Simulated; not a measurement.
# Bands by layer and vacuum level of monolayer T-MnBr2, part 3 of 4

How far below the vacuum do the levels of monolayer T-MnBr2 lie, and where along the normal do they sit?

DFT, LDA, plane-wave PAW, default files, scalar-relativistic.

So far, gap on the k-mesh (eV): step 2 (the crystal that the slab is cut from) 1.09.

## Step 4: Layer-resolved bands, DOS and potential (continued)

Peaks of A(k,E) at the labelled points: for each region the eleven nearest the zero at most, each over 6 % of that point's highest, and the highest may be left out; weight and spread sum the levels within three half widths or 0.3 eV, so near peaks share levels. Peaks of the spectral function, the first 40 of 97 rows:

| point | weight on | E (eV) | A (1/eV) | weight near the peak | rms spread of levels (eV) |
| --- | --- | --- | --- | --- | --- |
| K | total | -5.34 | 7.776 | 3 | 0.082 |
| K | total | -4.84 | 7.28 | 2 | 0 |
| K | total | -4.24 | 8.948 | 4 | 0.102 |
| K | total | -3.36 | 6.714 | 2 | 0 |
| K | total | -2.56 | 3.955 | 1 | 0 |
| K | total | -2.26 | 6.75 | 2 | 0 |
| K | total | -0.88 | 6.415 | 2 | 0 |
| K | total | 1.32 | 7.196 | 3 | 0.087 |
| K | total | 2.16 | 6.497 | 2 | 0 |
| K | total | 4.4 | 3.242 | 1 | 0 |
| K | top | -5.34 | 2.015 | 0.804 | 0.084 |
| K | top | -5.2 | 1.618 | 0.804 | 0.084 |
| K | top | -4.84 | 2.106 | 0.583 | 0 |
| K | top | -4.24 | 2.162 | 1.124 | 0.116 |
| K | top | -4.08 | 1.736 | 1.124 | 0.116 |
| K | top | -3.36 | 1.831 | 0.553 | 0 |
| K | top | -2.26 | 0.372 | 0.105 | 0 |
| K | top | -0.88 | 0.947 | 0.296 | 0 |
| K | top | 1.32 | 0.252 | 0.097 | 0.084 |
| K | top | 2.16 | 0.457 | 0.141 | 0 |
| K | top | 4.4 | 0.798 | 0.248 | 0 |
| K | middle | -5.36 | 2.319 | 0.818 | 0.072 |
| K | middle | -4.84 | 1.736 | 0.466 | 0 |
| K | middle | -4.22 | 3.532 | 1.174 | 0.052 |
| K | middle | -3.36 | 2.052 | 0.594 | 0 |
| K | middle | -2.56 | 3.395 | 0.893 | 0 |
| K | middle | -2.26 | 5.667 | 1.696 | 0 |
| K | middle | -0.88 | 3.976 | 1.238 | 0 |
| K | middle | 1.32 | 6.322 | 2.624 | 0.087 |
| K | middle | 2.16 | 5.183 | 1.595 | 0 |
| K | middle | 4.4 | 1.307 | 0.4 | 0 |
| Γ | total | -3.1 | 10.35 | 6 | 0.131 |
| Γ | total | -2.84 | 10.82 | 6 | 0.131 |
| Γ | total | -2.46 | 5.003 | 3 | 0.138 |
| Γ | total | -2.16 | 8.276 | 5 | 0.184 |
| Γ | total | -1.96 | 7.949 | 4 | 0.104 |
| Γ | total | -0.34 | 6.519 | 2 | 0 |
| Γ | total | 0.82 | 7.441 | 3 | 0.074 |
| Γ | total | 2.22 | 6.572 | 2 | 0 |
| Γ | total | 2.78 | 3.587 | 1 | 0 |

The DOS has structure finer than the step of the table below, so its rows give means over 1 eV, whole bins alone (the curve runs from -18.1 to 6.47 eV). Peaks (eV: height): total -15.4: 7.47, -4.4: 6.30, -3.2: 5.08, -2.1: 5.10; Br 4p -5.3: 3.28, -4.4: 3.68, -3.2: 4.08, -0.6: 1.99; Mn 3d -4.4: 2.49, -2.2: 3.31, 1.4: 4.59, 2.1: 2.97; Mn 4s -5.7: 0.318, 3.6: 0.447, 4.4: 0.928, 5.3: 0.759; Mn 4p* 5.4: 3.22, 5.9: 2.89, 6.3: 3.85.

* holds the states left over by the projection beside any projected weight of its own. DOS against E, zero at the Fermi level; means over each step; values in states/eV/cell:

```
E (eV)    total    Br 4p    Mn 3d    Mn 4s   Mn 4p*    Br 4s
   -17  0.00269   1.5e-5        0   7.5e-4        0  0.00192
   -16     2.04   0.0164   0.0200    0.190  0.00138     1.81
   -15     1.96  0.00905   0.0451   0.0219  0.00122     1.88
   -14        0        0        0        0        0        0
   -13        0        0        0        0        0        0
   -12        0        0        0        0        0        0
   -11        0        0        0        0        0        0
   -10        0        0        0        0        0        0
    -9        0        0        0        0        0        0
    -8        0        0        0        0        0        0
    -7  0.00556  0.00389   6.2e-4   9.7e-4   3.2e-5   4.8e-5
    -6     1.34    0.979    0.118    0.191   0.0106   0.0406
    -5     3.20     2.46    0.521    0.117   0.0486   0.0450
    -4     3.86     2.83    0.926   0.0239   0.0534   0.0225
    -3     4.35     2.90     1.37   0.0178   0.0415   0.0175
    -2     2.25    0.741     1.48   0.0107   0.0141  0.00114
    -1     1.76    0.846    0.882   8.9e-4   0.0160   0.0187
     0    0.403    0.137    0.250  0.00169   0.0128  0.00138
     1     2.54    0.103     2.34   0.0116   0.0763  0.00207
     2     2.22    0.342     1.79  0.00440   0.0619   0.0237
     3    0.197   0.0337   0.0589   0.0623   0.0264   0.0153
     4     1.10    0.194  0.00404    0.501    0.349   0.0503
     5     2.61    0.183   0.0179    0.479     1.89   0.0397
```

Simulated valence spectra by photon energy, shown to 13 eV, since a deeper line would dwarf them at some energies; the 100 % can be that line's tail at the edge; this run's widths, added to any smearing of the DOS itself: Gaussian 0.1 eV, Lorentzian 0.1 eV plus 0.05 an eV of depth. The intensity by binding energy, zero at the Fermi level; values in % of the maximum within 13 eV:

```
binding energy (eV)  60 eV  150 eV  1486.7 eV  8047.8 eV
                 -1  0.776   0.806      0.985       1.07
                  0   2.84    2.91       3.00       2.86
                  1   42.1    42.7       34.5       29.9
                  2   59.3    59.7       41.4       32.4
                  3   45.6    48.7       84.1       81.8
                  4   30.6    33.5       72.5       72.8
                  5   21.0    23.9       65.8       70.5
                  6   7.87    9.20       29.7       34.7
                  7   1.27    1.44       3.81       4.70
                  8  0.596   0.675       1.73       2.53
                  9  0.390   0.453       1.25       2.24
                 10  0.304   0.370       1.18       2.53
                 11  0.279   0.361       1.37       3.35
                 12  0.312   0.434       1.93       5.18
```

Maxima picked by a test of local sharpness, so broad peaks and shoulders can be missing; peaks within 0.45 eV of a curve's cut are left out. Valence peaks, by row:

```
photon energy (eV)  binding energy (eV)  height (% of the maximum within 13 eV)  main shell  its share (%)
                60                15.45                                   9.963       Br 4s           81.2
                60                  4.4                                   55.31       Mn 3d          90.51
                60                 2.25                                     100       Mn 3d          97.23
                60                 0.65                                   58.52       Mn 3d          94.67
               150                 15.5                                   16.01       Br 4s          88.28
               150                  4.4                                   57.87       Mn 3d          84.86
               150                 2.25                                     100       Mn 3d          95.38
               150                 0.65                                   59.57       Mn 3d          91.23
              1487                 15.5                                      90       Br 4s           98.1
              1487                 5.25                                   70.13       Br 4p          89.71
              1487                 4.45                                   80.54       Br 4p          84.85
              1487                 3.35                                     100       Br 4p          91.76
              1487                  2.2                                   58.56       Br 4p          64.39
              1487                 0.65                                   53.36       Br 4p          75.49
              8048                 15.5                                   265.2       Br 4s          99.07
              8048                  5.3                                   77.68       Br 4p          84.79
              8048                 4.45                                   76.96       Br 4p          93.07
              8048                 3.35                                     100       Br 4p          96.19
              8048                 2.15                                   43.05       Br 4p             93
              8048                 0.65                                   47.07       Br 4p          89.71
```

From the Fermi level. Table of planar mean, electrostatic potential by z:

z (Å), planar mean, electrostatic potential (eV) and a bar from the least value:
```
      0.0        5.3 ##############################
      0.5        5.3 ##############################
      1.0        5.3 ##############################
      1.5        5.3 ##############################
      2.0        5.3 ##############################
      2.5        5.3 ##############################
      3.0        5.3 ##############################
      3.5        5.3 ##############################
      4.0        5.3 ##############################
      4.5        5.3 ##############################
      5.0        5.2 ##############################
      5.5        5.2 ##############################
      6.0        4.9 #############################
      6.5        3.5 ###########################
      7.0       -3.5 #############
      7.5      -10.2 
      8.0       -7.2 ######
      8.5       -5.1 ##########
      9.0       -8.3 ####
      9.5       -5.9 #########
     10.0       -6.0 ########
     10.5      -10.3 
     11.0       -5.4 #########
     11.5        2.9 #########################
     12.0        4.8 #############################
     12.5        5.2 ##############################
     13.0        5.2 ##############################
     13.5        5.3 ##############################
     14.0        5.3 ##############################
     14.5        5.3 ##############################
     15.0        5.3 ##############################
     15.5        5.3 ##############################
     16.0        5.3 ##############################
     16.5        5.3 ##############################
     17.0        5.3 ##############################
     17.5        5.3 ##############################
```

Shapes are the site's partial DOS without matrix elements, which overweights lines from ligand s bands. Table of intensity by emission energy less the core level's binding energy, zero at the Fermi level; read off at these points; values in % of the unpolarised maximum:

```
emission energy less the core level's binding energy (eV)  Br K-beta valence  Br K-beta valence, E along x  Br K-beta valence, E along y  Br K-beta valence, E along z  Br L3-N1  Mn L-alpha
                                                    -18.0               1.54                          1.53                          1.53                          1.57      15.5       0.207
                                                    -17.0               1.85                          1.82                          1.82                          1.91      36.9       0.398
                                                    -16.0               2.23                          2.19                          2.19                          2.31      86.7        1.29
                                                    -15.0               2.59                          2.56                          2.56                          2.65      84.5        1.55
                                                    -14.0               2.99                          2.98                          2.98                          3.01      34.3       0.540
                                                    -13.0               3.60                          3.61                          3.61                          3.57      14.6       0.361
                                                    -12.0               4.51                          4.55                          4.55                          4.44      7.80       0.366
                                                    -11.0               5.90                          5.96                          5.96                          5.76      4.84       0.433
                                                    -10.0               8.09                          8.21                          8.21                          7.84      3.32       0.562
                                                     -9.0               11.8                          12.1                          12.1                          11.3      2.48       0.794
                                                     -8.0               18.9                          19.4                          19.4                          17.9      2.06        1.27
                                                     -7.0               33.3                          34.3                          34.3                          31.1      2.17        2.80
                                                     -6.0               58.8                          60.4                          60.4                          55.7      3.46        10.2
                                                     -5.0               85.6                          86.4                          86.4                          84.1      3.75        31.4
                                                     -4.0               99.5                          97.8                          97.8                           103      2.68        47.6
                                                     -3.8              100.0                          97.8                          97.8                           104      2.54        46.9
                                                     -3.6               99.5                          96.9                          96.9                           105      2.41        48.7
                                                     -3.0               91.6                          88.5                          88.5                          97.9      2.01        73.7
                                                     -2.0               65.5                          64.0                          64.0                          68.6      1.33        75.9
                                                     -1.0               44.6                          44.2                          44.2                          45.4      1.44        45.1
                                                      0.0               28.6                          28.6                          28.6                          28.6     0.937        15.4
                                                      1.0               16.5                          16.5                          16.5                          16.5     0.545        2.54
```

Window up to 6.5 eV. Shell moments, by row:

```csv
element,shell,occupied states an atom,centre of occupied part (eV),rms width of occupied part (eV),centre up to the window's top (eV),rms width up to the window's top (eV)
Br,4s,1.918,-15.11,2.193,-14.41,4.182
Br,4p,5.462,-3.759,1.505,-3.213,2.411
Mn,4s,0.5756,-9.19,5.183,-0.02223,7.154
Mn,4p*,0.1879,-3.888,1.927,5.141,1.994
Mn,3d,5.471,-2.934,1.917,-0.9511,2.676
```

Shapes are the site's partial DOS without matrix elements, which overweights lines from ligand s bands. Emission peaks, by row:

| line | energy (eV) | height (%) |
| --- | --- | --- |
| Br K-beta valence | -3.8 | 100 |
| Br K-beta valence, E along x | -3.9 | 97.98 |
| Br K-beta valence, E along y | -3.9 | 97.98 |
| Br K-beta valence, E along z | -3.65 | 104.7 |
| Br L3-N1 | -15.5 | 100 |
| Mn L-alpha | -4.3 | 49.36 |
| Mn L-alpha | -2.45 | 100 |
| Mn L-alpha | -0.8 | 47.66 |

Broadened DOS, unweighted empty DOS against E, zero at the Fermi level; read off at these points:

```
E (eV)  broadened DOS, unweighted empty DOS (states/eV/cell)
 -0.93                                                     0
 -0.62                                                1.1e-5
 -0.33                                               0.00169
 -0.03                                                0.0545
  0.07                                                 0.127
  0.38                                                 0.700
  0.68                                                  1.57
  0.97                                                  2.31
  1.27                                                  3.04
  1.38                                                  3.00
  1.68                                                  2.00
  1.98                                                  2.49
  2.17                                                  2.73
  2.27                                                  2.47
  2.67                                                 0.542
  2.98                                                 0.133
  3.27                                                 0.263
  3.58                                                 0.568
  3.98                                                 0.940
  4.28                                                  1.49
  4.58                                                  1.87
  4.88                                                  2.27
  5.28                                                  3.03
  5.58                                                  2.67
  5.88                                                  2.68
```

The spectra weight each projected shell by its atomic cross section (Dirac–Hartree–Slater) and angular factor, for unpolarised light with the analyser at 60° from the beam. Broadening, on top of any smearing of the DOS itself: a Gaussian of 0.1 eV and a Lorentzian of 0.1 eV plus 0.05 times the binding energy (full widths), Fermi edge at 77 K. Each atom is damped by exp[−depth/(λ cos θ)], θ = 60° from the normal, λ from the universal curve. Curves are cut 10 eV under the photon energy, above any shell that the free atom's threshold puts out of reach, or at the lower edge of the window: 18.1 eV at 60 eV, 18.1 eV at 150 eV, 18.1 eV at 1486.7 eV and 18.1 eV at 8047.8 eV. A star in tables and legends marks shells that hold the states left over by the projection (0.8 % of the filled ones), a stand-in for orbitals that the files don't project on. Dipole terms alone, which is rough above 3 keV; no background, satellites or final-state effects.

Share of each shell in the spectrum's area (%), by photon energy:

```csv
shell,60 eV,150 eV,1486.7 eV,8047.8 eV
Br 4s,5.6,8.9,30.4,58.0
Br 4p,8.8,13.5,59.3,39.8
Mn 4s,0.3,0.4,1.1,1.5
Mn 3d,85.3,77.1,9.1,0.6
```

Regions along c: top from 10.2 to 14.6 Å, middle from 8.3 to 9.8 Å.

States with weight above 0.08 nearest the zero at K of the zone, within the window kept, -6.4 to 5.0 eV (levels that the program groups as degenerate share a row):

| E (eV) | weight, total | weight, top | weight, middle | spin |
| --- | --- | --- | --- | --- |
| -4.34 | 1.00 | 0.37 | 0.08 | up |
| -4.22 | 2.00 | 0.39 | 1.02 | up |
| -4.05 | 1.00 | 0.37 | 0.07 | down |
| -3.37 | 2.00 | 0.55 | 0.59 | down |
| -2.57 | 1.00 | 0.01 | 0.89 | up |
| -2.25 | 2.00 | 0.10 | 1.70 | up |
| -0.89 | 2.00 | 0.30 | 1.24 | up |
| 1.13 | 1.00 | 0.03 | 0.85 | down |
| 1.32 | 2.00 | 0.07 | 1.77 | down |
| 2.15 | 2.00 | 0.14 | 1.59 | down |

States with weight above 0.08 nearest the zero at Γ of the zone, within the window kept, -6.4 to 5.0 eV (levels that the program groups as degenerate share a row):

```
E (eV)  weight, total  weight, top  weight, middle  spin
 -2.87           1.00         0.30            0.21  down
 -2.82           2.00         0.03            1.83    up
 -2.46           1.00         0.07            0.71    up
 -2.17           2.00         0.73            0.17    up
 -1.96           2.00         0.73            0.16  down
 -0.35           2.00         0.48            0.89    up
  0.81           2.00         0.05            1.74  down
  0.97           1.00         0.09            0.68  down
  2.21           2.00         0.26            1.42  down
  2.79           1.00         0.30            0.23    up
```

States with weight above 0.08 nearest the zero at M of the zone, within the window kept, -6.4 to 5.0 eV (levels that the program groups as degenerate share a row):

```csv
E (eV),"weight, total","weight, top","weight, middle",spin
-2.88,1.00,0.05,0.79,up
-2.50,1.00,0.00,0.97,up
-2.31,1.00,0.02,0.92,up
-0.58,1.00,0.13,0.63,up
-0.51,1.00,0.22,0.49,up
0.35,1.00,0.08,0.72,down
1.40,1.00,0.01,0.96,down
1.50,1.00,0.01,0.92,down
2.29,1.00,0.10,0.74,down
2.48,1.00,0.06,0.81,down
```

The largest force component on a free atom is 0.075 eV/Å. The relaxation held a dispersion term that this run leaves out, so the two needn't agree; the term doesn't enter the levels. At the Fermi level the DOS is 0.00 states/eV a cell, a small value.

Measured cost: 21 s on 2 threads of Arm Neoverse V2, shared host (SCF, states at listed k-points, fields at the nuclei and DOS, LDA, spin-polarised, MnBr2, 3 atoms, k-mesh 12×12×1, cutoff 420 eV).

(Continued in part 4 of 4.)

[Logs are printed without paths, hosts, clocks, repeated set-up lines and the standing remarks that a program may print on its own settings, such as how far it seeks lower states.]

[Hosts, paths, dates, database ids (printed as entryN), source tags and the programs' standing remarks are cut or masked in the printed files.]

[Maps of the electrostatic potential energy from the program leave out the sawtooth potential of an applied field or a dipole correction, so their vacuum need not be flat; work functions include it.]
